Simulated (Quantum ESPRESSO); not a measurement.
# Ti K-edge XANES of TiS2 (P-3m1), part 4 of 4

What does one-electron theory with a core hole give for the Ti K edge of TiS2 (P-3m1)?

Quantum ESPRESSO 7.5; X-ray absorption near-edge structure, plane-wave PAW LDA, one-electron final states by a Lanczos continued fraction.

So far. Step 8 (Spectrum with XCH, Ti atom 1): Main maxima below 30 eV (height): 1.6 eV (0.20), 10.2 eV (2.28), 18.2 eV (1.47), 21.6 eV (2.12), 23.8 eV (1.79), 25.2 eV (1.58) and 27.4 eV (1.71). A K edge sees empty p states. The first eV above the zero hold little dipole weight, as the lowest empty bands are of d character; the main edge, of 4p character, rises through 0.6 near 6 eV above the zero. Step 8 (Spectrum with XCH, Ti atom 1): The total-energy difference is 4971.82 eV.

The database entry behind the starting cell is an old determination (1949), so it need not match the best structure at ambient conditions.

## (13) Spectrum with XCH, Ti atom 1

Changed against the first core-hole run: supercell atoms from 9 to 3.

xspectra.in

```
&input_xspectra
   calculation='xanes_dipole', edge='K'
   prefix='x', outdir='tmp', xiabs=1, xe0=5.9572
   xonly_plot=.false., x_save_file='xanes.sav'
   xniter=3000, xcheck_conv=20, xerror=0.005
   xcoordcrys=.false., xepsilon(1)=1, xepsilon(2)=0, xepsilon(3)=0
/
&plot
   xnepoint=413, xemin=-10, xemax=45, terminator=.true., cut_occ_states=.true.
   xgamma=0.4
/
&pseudos
   filecore='../Ti.wfc'
/
&cut_occ
   cut_desmooth=0.1, cut_stepl=0.05, cut_stepu=0.05, cut_ierror=1e-5
/
8 8 4 0 0 0
```

Launch:

```sh
OMP_NUM_THREADS=1 mpirun --oversubscribe --bind-to none -np 4 xspectra.x -nk 4 -in xspectra.in > xspectra.out
```

Log:

```text
     [... banner and references ...]
Reading input_file

     calculation: xanes_dipole

     xepsilon  [cartesian coordinates]:   1.000000   0.000000   0.000000

     xonly_plot: FALSE
        => complete calculation: Lanczos + spectrum plot

     filecore (core-wavefunction file): ../Ti.wfc

     main plot parameters:
        cut_occ_states: TRUE
        gamma_mode:  constant
        -> using xgamma [eV]:  0.40
        xemin [eV]: -10.00
        xemax [eV]:  45.00
        xnepoint:  413
        xe0 [eV]:   5.957200 (energy zero read in input file)

[...]
Results of STEP 1 successfully written in x_save_file
     x_save_file name:
     ->  xanes.sav
     x_save_file version:  2

     ... End STEP 1 ...

     ... Begin STEP 2 ...

     The spectrum is calculated using the following parameters:
        xe0 [eV]:    5.9572
        the occupied states are elimintate from the spectrum
        xemin [eV]: -10.00
        xemax [eV]:  45.00
        xnepoint:  413
        constant broadening parameter [eV]:    0.400
        Core level energy [eV]:  -4966.
         (from electron binding energy of neutral atoms in X-ray data booklet)

     Cross-section successfully written in xanes.dat

     ... End STEP 2 ...

                                END JOB XSpectra
```

The job ended after 24 s (4 MPI ranks of Intel Xeon Platinum 8488C (Sapphire Rapids), shared host; peak memory 0.08 GiB; 93 s of CPU time).

These settings depart from the first run's and aren't meant as converged.

The scaled spectrum changes by 6 % r.m.s. The highest intensity below 24 eV goes from 10.2 eV (2.28) to 10.2 eV (2.47).

```csv
E (eV),first run,this run
-2.0,0.03,0.03
-0.5,0.05,0.07
1.0,0.15,0.24
2.5,0.11,0.13
4.0,0.13,0.09
5.5,0.24,0.24
7.0,1.08,1.09
8.5,1.72,1.74
10.0,2.27,2.40
11.5,1.27,1.17
13.0,0.89,0.84
14.5,1.25,1.31
16.0,1.14,1.09
17.5,1.37,1.41
19.0,1.31,1.37
20.5,1.96,1.83
22.0,1.97,1.90
23.5,1.75,1.69
25.0,1.57,1.53
26.5,1.58,1.41
28.0,1.61,1.75
29.5,1.54,1.58
31.0,1.73,1.75
```

## (14) Supercell without a hole, the energy reference

The cell, mesh and cutoff change for the next run, so it gets a reference energy of its own.

scf.in

```
&control
   calculation='scf', prefix='x', pseudo_dir='../pp', outdir='tmp', tprnfor=.true.
/
&system
   ibrav=0, nat=9, ntyp=2, nbnd=29
   ecutwfc=35, ecutrho=250
   occupations='smearing', smearing='mv', degauss=0.015
/
&electrons
   conv_thr=9.0e-08, electron_maxstep=120
   mixing_beta=0.5
/
ATOMIC_SPECIES
Ti 1.0 Ti.lda-nx-kjpaw.UPF
S 1.0 S.lda-nl-kjpaw.UPF
CELL_PARAMETERS angstrom
  0.00000000 -5.90975736 0.00000000
  5.11800000 -2.95487868 0.00000000
  -1.70600000 2.95487868 5.69500000
ATOMIC_POSITIONS crystal
Ti   0.00000000 0.00000000 0.00000000
Ti   0.33333333 0.33333333 0.00000000
Ti   0.66666667 0.66666667 0.00000000
S    0.91666667 0.58333333 0.75000000
S    0.25000000 0.91666667 0.75000000
S    0.58333333 0.25000000 0.75000000
S    0.75000000 0.08333333 0.25000000
S    0.08333333 0.41666667 0.25000000
S    0.41666667 0.75000000 0.25000000
K_POINTS automatic
5 5 5 0 0 0
```

Launch:

```sh
OMP_NUM_THREADS=1 mpirun --oversubscribe --bind-to none -np 4 pw.x -nk 4 -in scf.in > scf.out
```

Log:

```text
     [... banner and references ...]
[banner, memory and clock lines left out]
Found identity + (  0.3333  0.3333  0.0000) symmetry
     This is a supercell, fractional translations are disabled
     using ibrav=0 with symmetry is DISCOURAGED, use correct ibrav instead

     G-vector sticks info

     bravais-lattice index     =            0
     lattice parameter (alat)  =      11.1678  a.u.
     unit-cell volume          =    1162.4125 (a.u.)^3
[...]
atom    1 type  1   force =     0.00000000    0.00000000    0.00000000
     atom    2 type  1   force =     0.00000000    0.00000000    0.00000017
     atom    3 type  1   force =     0.00000000    0.00000000   -0.00000017
[...]
atom    8 type  2   force =     0.00000176   -0.00000159   -0.01295230
     atom    9 type  2   force =    -0.00000226   -0.00000073   -0.01295230

     Total force =     0.031727     Total SCF correction =     0.000429

     XML data file, charge density, pseudopotentials, collected wavefunctions
[key lines of the parts left out:]
!    total energy              =    -635.38956821 Ry
the Fermi energy is     5.9701 ev
convergence has been achieved in  13 iterations
```

Run time: 22 s. Hardware: 4 MPI ranks; peak memory 0.17 GiB.

## (15) Supercell with XCH, Ti atom 1

A test of how far the result depends on this setting.

Changed against the first core-hole run: cutoff (Ry) to 35 and density cutoff (Ry) to 250.

scf.in, as its differences from that of step 14:

```diff
@@ -4,3 +4,3 @@
 &system
-   ibrav=0, nat=9, ntyp=2, nbnd=29
+   ibrav=0, nat=9, ntyp=3, nbnd=30
    ecutwfc=35, ecutrho=250
@@ -13,2 +13,3 @@
 ATOMIC_SPECIES
+Ti0 1.0 Ti.lda-nx-kjpaw-1sch.UPF
 Ti 1.0 Ti.lda-nx-kjpaw.UPF
@@ -20,3 +21,3 @@
 ATOMIC_POSITIONS crystal
-Ti   0.00000000 0.00000000 0.00000000
+Ti0  0.00000000 0.00000000 0.00000000
 Ti   0.33333333 0.33333333 0.00000000
```

Log:

```text
     [... banner and references ...]
[banner, memory and clock lines left out]
using ibrav=0 with symmetry is DISCOURAGED, use correct ibrav instead

     G-vector sticks info

     bravais-lattice index     =            0
     lattice parameter (alat)  =      11.1678  a.u.
     unit-cell volume          =    1162.4125 (a.u.)^3
     number of atoms/cell      =            9
     number of atomic types    =            3
[...]
atom    1 type  1   force =     0.00000000    0.00000000    0.00000000
     atom    2 type  2   force =     0.00000000    0.00000000   -0.00014197
     atom    3 type  2   force =     0.00000000    0.00000000    0.00014197
[...]
atom    8 type  3   force =    -0.01196600    0.00696206   -0.01632843
     atom    9 type  3   force =     0.01201232    0.00688183   -0.01632843

     Total force =     0.052437     Total SCF correction =     0.000077

     XML data file, charge density, pseudopotentials, collected wavefunctions
[key lines of the parts left out:]
!    total energy              =    -627.83664753 Ry
the Fermi energy is     5.9724 ev
convergence has been achieved in  15 iterations
```

Wall time 28 s (4 MPI ranks); peak memory 0.17 GiB; 1.9 min of CPU time.

## (16) Spectrum with XCH, Ti atom 1

Changed against the first core-hole run: cutoff (Ry) to 35 and density cutoff (Ry) to 250.

xspectra.in, as its differences from that of step 13:

```diff
@@ -2,3 +2,3 @@
    calculation='xanes_dipole', edge='K'
-   prefix='x', outdir='tmp', xiabs=1, xe0=5.9572
+   prefix='x', outdir='tmp', xiabs=1, xe0=5.9724
    xonly_plot=.false., x_save_file='xanes.sav'
@@ -17,2 +17,2 @@
 /
-8 8 4 0 0 0
+5 5 5 0 0 0
```

Launch:

```sh
OMP_NUM_THREADS=1 mpirun --oversubscribe --bind-to none -np 4 xspectra.x -nk 4 -in xspectra.in > xspectra.out
```

Log:

```text
     [... banner and references ...]
Reading input_file

     calculation: xanes_dipole

     xepsilon  [cartesian coordinates]:   1.000000   0.000000   0.000000

     xonly_plot: FALSE
        => complete calculation: Lanczos + spectrum plot

     filecore (core-wavefunction file): ../Ti.wfc

     main plot parameters:
        cut_occ_states: TRUE
        gamma_mode:  constant
        -> using xgamma [eV]:  0.40
        xemin [eV]: -10.00
        xemax [eV]:  45.00
        xnepoint:  413
        xe0 [eV]:   5.972400 (energy zero read in input file)

[...]
Results of STEP 1 successfully written in x_save_file
     x_save_file name:
     ->  xanes.sav
     x_save_file version:  2

     ... End STEP 1 ...

     ... Begin STEP 2 ...

     The spectrum is calculated using the following parameters:
        xe0 [eV]:    5.9724
        the occupied states are elimintate from the spectrum
        xemin [eV]: -10.00
        xemax [eV]:  45.00
        xnepoint:  413
        constant broadening parameter [eV]:    0.400
        Core level energy [eV]:  -4966.
         (from electron binding energy of neutral atoms in X-ray data booklet)

     Cross-section successfully written in xanes.dat

     ... End STEP 2 ...

                                END JOB XSpectra
```

Run time: 85 s. Hardware: 4 MPI ranks; peak memory 0.14 GiB; 5.7 min of CPU time.

These settings depart from the first run's and aren't meant as converged.

Against the first run the r.m.s. difference is 1 %. The highest intensity below 24 eV stays at 10.2 eV.

```
E (eV)  first run  this run
  -2.0       0.03      0.03
  -0.5       0.05      0.05
   1.0       0.15      0.15
   2.5       0.11      0.11
   4.0       0.13      0.13
   5.5       0.24      0.24
   7.0       1.08      1.06
   8.5       1.72      1.71
  10.0       2.27      2.27
  11.5       1.27      1.29
  13.0       0.89      0.89
  14.5       1.25      1.23
  16.0       1.14      1.16
  17.5       1.37      1.36
  19.0       1.31      1.30
  20.5       1.96      1.93
  22.0       1.97      1.97
  23.5       1.75      1.73
  25.0       1.57      1.54
  26.5       1.58      1.55
  28.0       1.61      1.60
  29.5       1.54      1.55
  31.0       1.73      1.72
```

## (17) With and without the hole

Both curves are counted from their own zero, so only the shift of weight within the empty states shows.

```
E (eV)  no hole   XCH
  -2.0     0.03  0.03
  -1.0     0.04  0.04
   0.0     0.09  0.09
   1.0     0.18  0.15
   2.0     0.16  0.15
   3.0     0.14  0.13
   4.0     0.13  0.13
   5.0     0.15  0.15
   6.0     0.40  0.42
   7.0     0.96  1.08
   8.0     1.35  1.49
   9.0     1.92  1.99
  10.0     2.20  2.27
  11.0     1.90  1.66
  12.0     1.15  1.03
  13.0     0.94  0.89
  14.0     1.20  1.16
  15.0     1.35  1.40
  16.0     1.11  1.14
  17.0     1.27  1.26
  18.0     1.43  1.46
  19.0     1.33  1.31
  20.0     1.55  1.66
  21.0     1.81  2.00
  22.0     2.05  1.97
  23.0     1.92  1.71
  24.0     1.53  1.68
  25.0     1.53  1.57
  26.0     1.60  1.40
  27.0     1.50  1.65
  28.0     1.66  1.61
  29.0     1.55  1.47
  30.0     1.71  1.82
  31.0     1.69  1.73
  32.0     1.83  1.80
```

With each curve scaled to its own mean, the area from −2 to 6 eV with the hole is 1.0 against 1.1, and the centre of weight from −1 to 20 eV moves by -0.0 eV (first and strongest maxima below 20 eV: 1.5 eV (0.22), 10.4 eV (2.40), 15.1 eV (1.36) and 17.9 eV (1.44) without the hole, 1.6 eV (0.20), 10.2 eV (2.28), 14.8 eV (1.41) and 18.2 eV (1.47) with it), a small effect on these measures.

## (18) What came out

- absorber and edge: Ti K, atom 1 of the ground-state input (counted from 1)
- surroundings: 6 S at 2.43 Å (octahedral, site symmetry -3m)
- highest intensity below 24 eV: 10.2 eV above the zero, height 2.28
- photon energy of the zero, with the added terms: 4949.1 eV (raw 4971.8 eV; LDA puts this hole about 13 eV below PBE, itself good to a few eV)

What this shows: The Ti K edge of atom 1, with 6 S at 2.43 Å (octahedral, site symmetry -3m), has its highest intensity of the first 24 eV at 10.2 eV above the zero, near 4959 eV in photon energy (LDA puts this hole about 13 eV below PBE, itself good to a few eV), 2.3 times the mean level of the first 20 eV (Lorentzian half width 0.4 eV). With each curve scaled to its own mean, the area from −2 to 6 eV with the hole is 1.0 against 1.1, and the centre of weight from −1 to 20 eV moves by -0.0 eV (first and strongest maxima below 20 eV: 1.5 eV (0.22), 10.4 eV (2.40), 15.1 eV (1.36) and 17.9 eV (1.44) without the hole, 1.6 eV (0.20), 10.2 eV (2.28), 14.8 eV (1.41) and 18.2 eV (1.47) with it), a small effect on these measures. A cell with holes 3.4 Å apart changes the curve by 6 % r.m.s. (6 % after the best shift). At the Ti K edge of atom 1 polarisation matters most near 9.4 eV, where the curves differ by 0.8 on this scale. The strongest dipole feature below the main edge lies at 1.6 eV (height 0.20); the site has an inversion centre, so it comes from p states mixed with the neighbours' empty states, not from local p–d mixing. 2 further runs of this session are left out of this account as redundant. The unit cell's mesh shows no gap over 0.35 eV. That is right for a metallic compound; for a small-gap or correlated insulator it would be the fault of the functional or of the assumed magnetic order, and the hole would be screened too well. Quadrupole 1s→3d transitions, which feed the pre-edge, are not in the dipole spectrum. The holes are only 5.9 Å apart, so the shape is probably not converged with cell size; no larger cell was run here. Lifetime broadening is put in by hand, and intensities beyond about 20 eV depend on it and on the partial waves. The structure is a published determination, not relaxed.

[Banner, clock and machine lines of the logs are left out without a mark of their own.]

[Logs are printed without paths, hosts, clocks, repeated set-up lines and the standing remarks that a program may print on its own settings, such as how far it seeks lower states.]

[Hosts, paths, dates, database ids (printed as entryN), source tags and the programs' standing remarks are cut or masked in the printed files.]

[Lists of maxima count a maximum above −3 eV only where it reaches 4 % of the highest in the window and stands out from its surroundings by 2 % of it (1.5 % where it reaches 55 %); shoulders and weaker maxima are passed over, and of the rest the first, up to two pre-edge ones and the few strongest are named.]
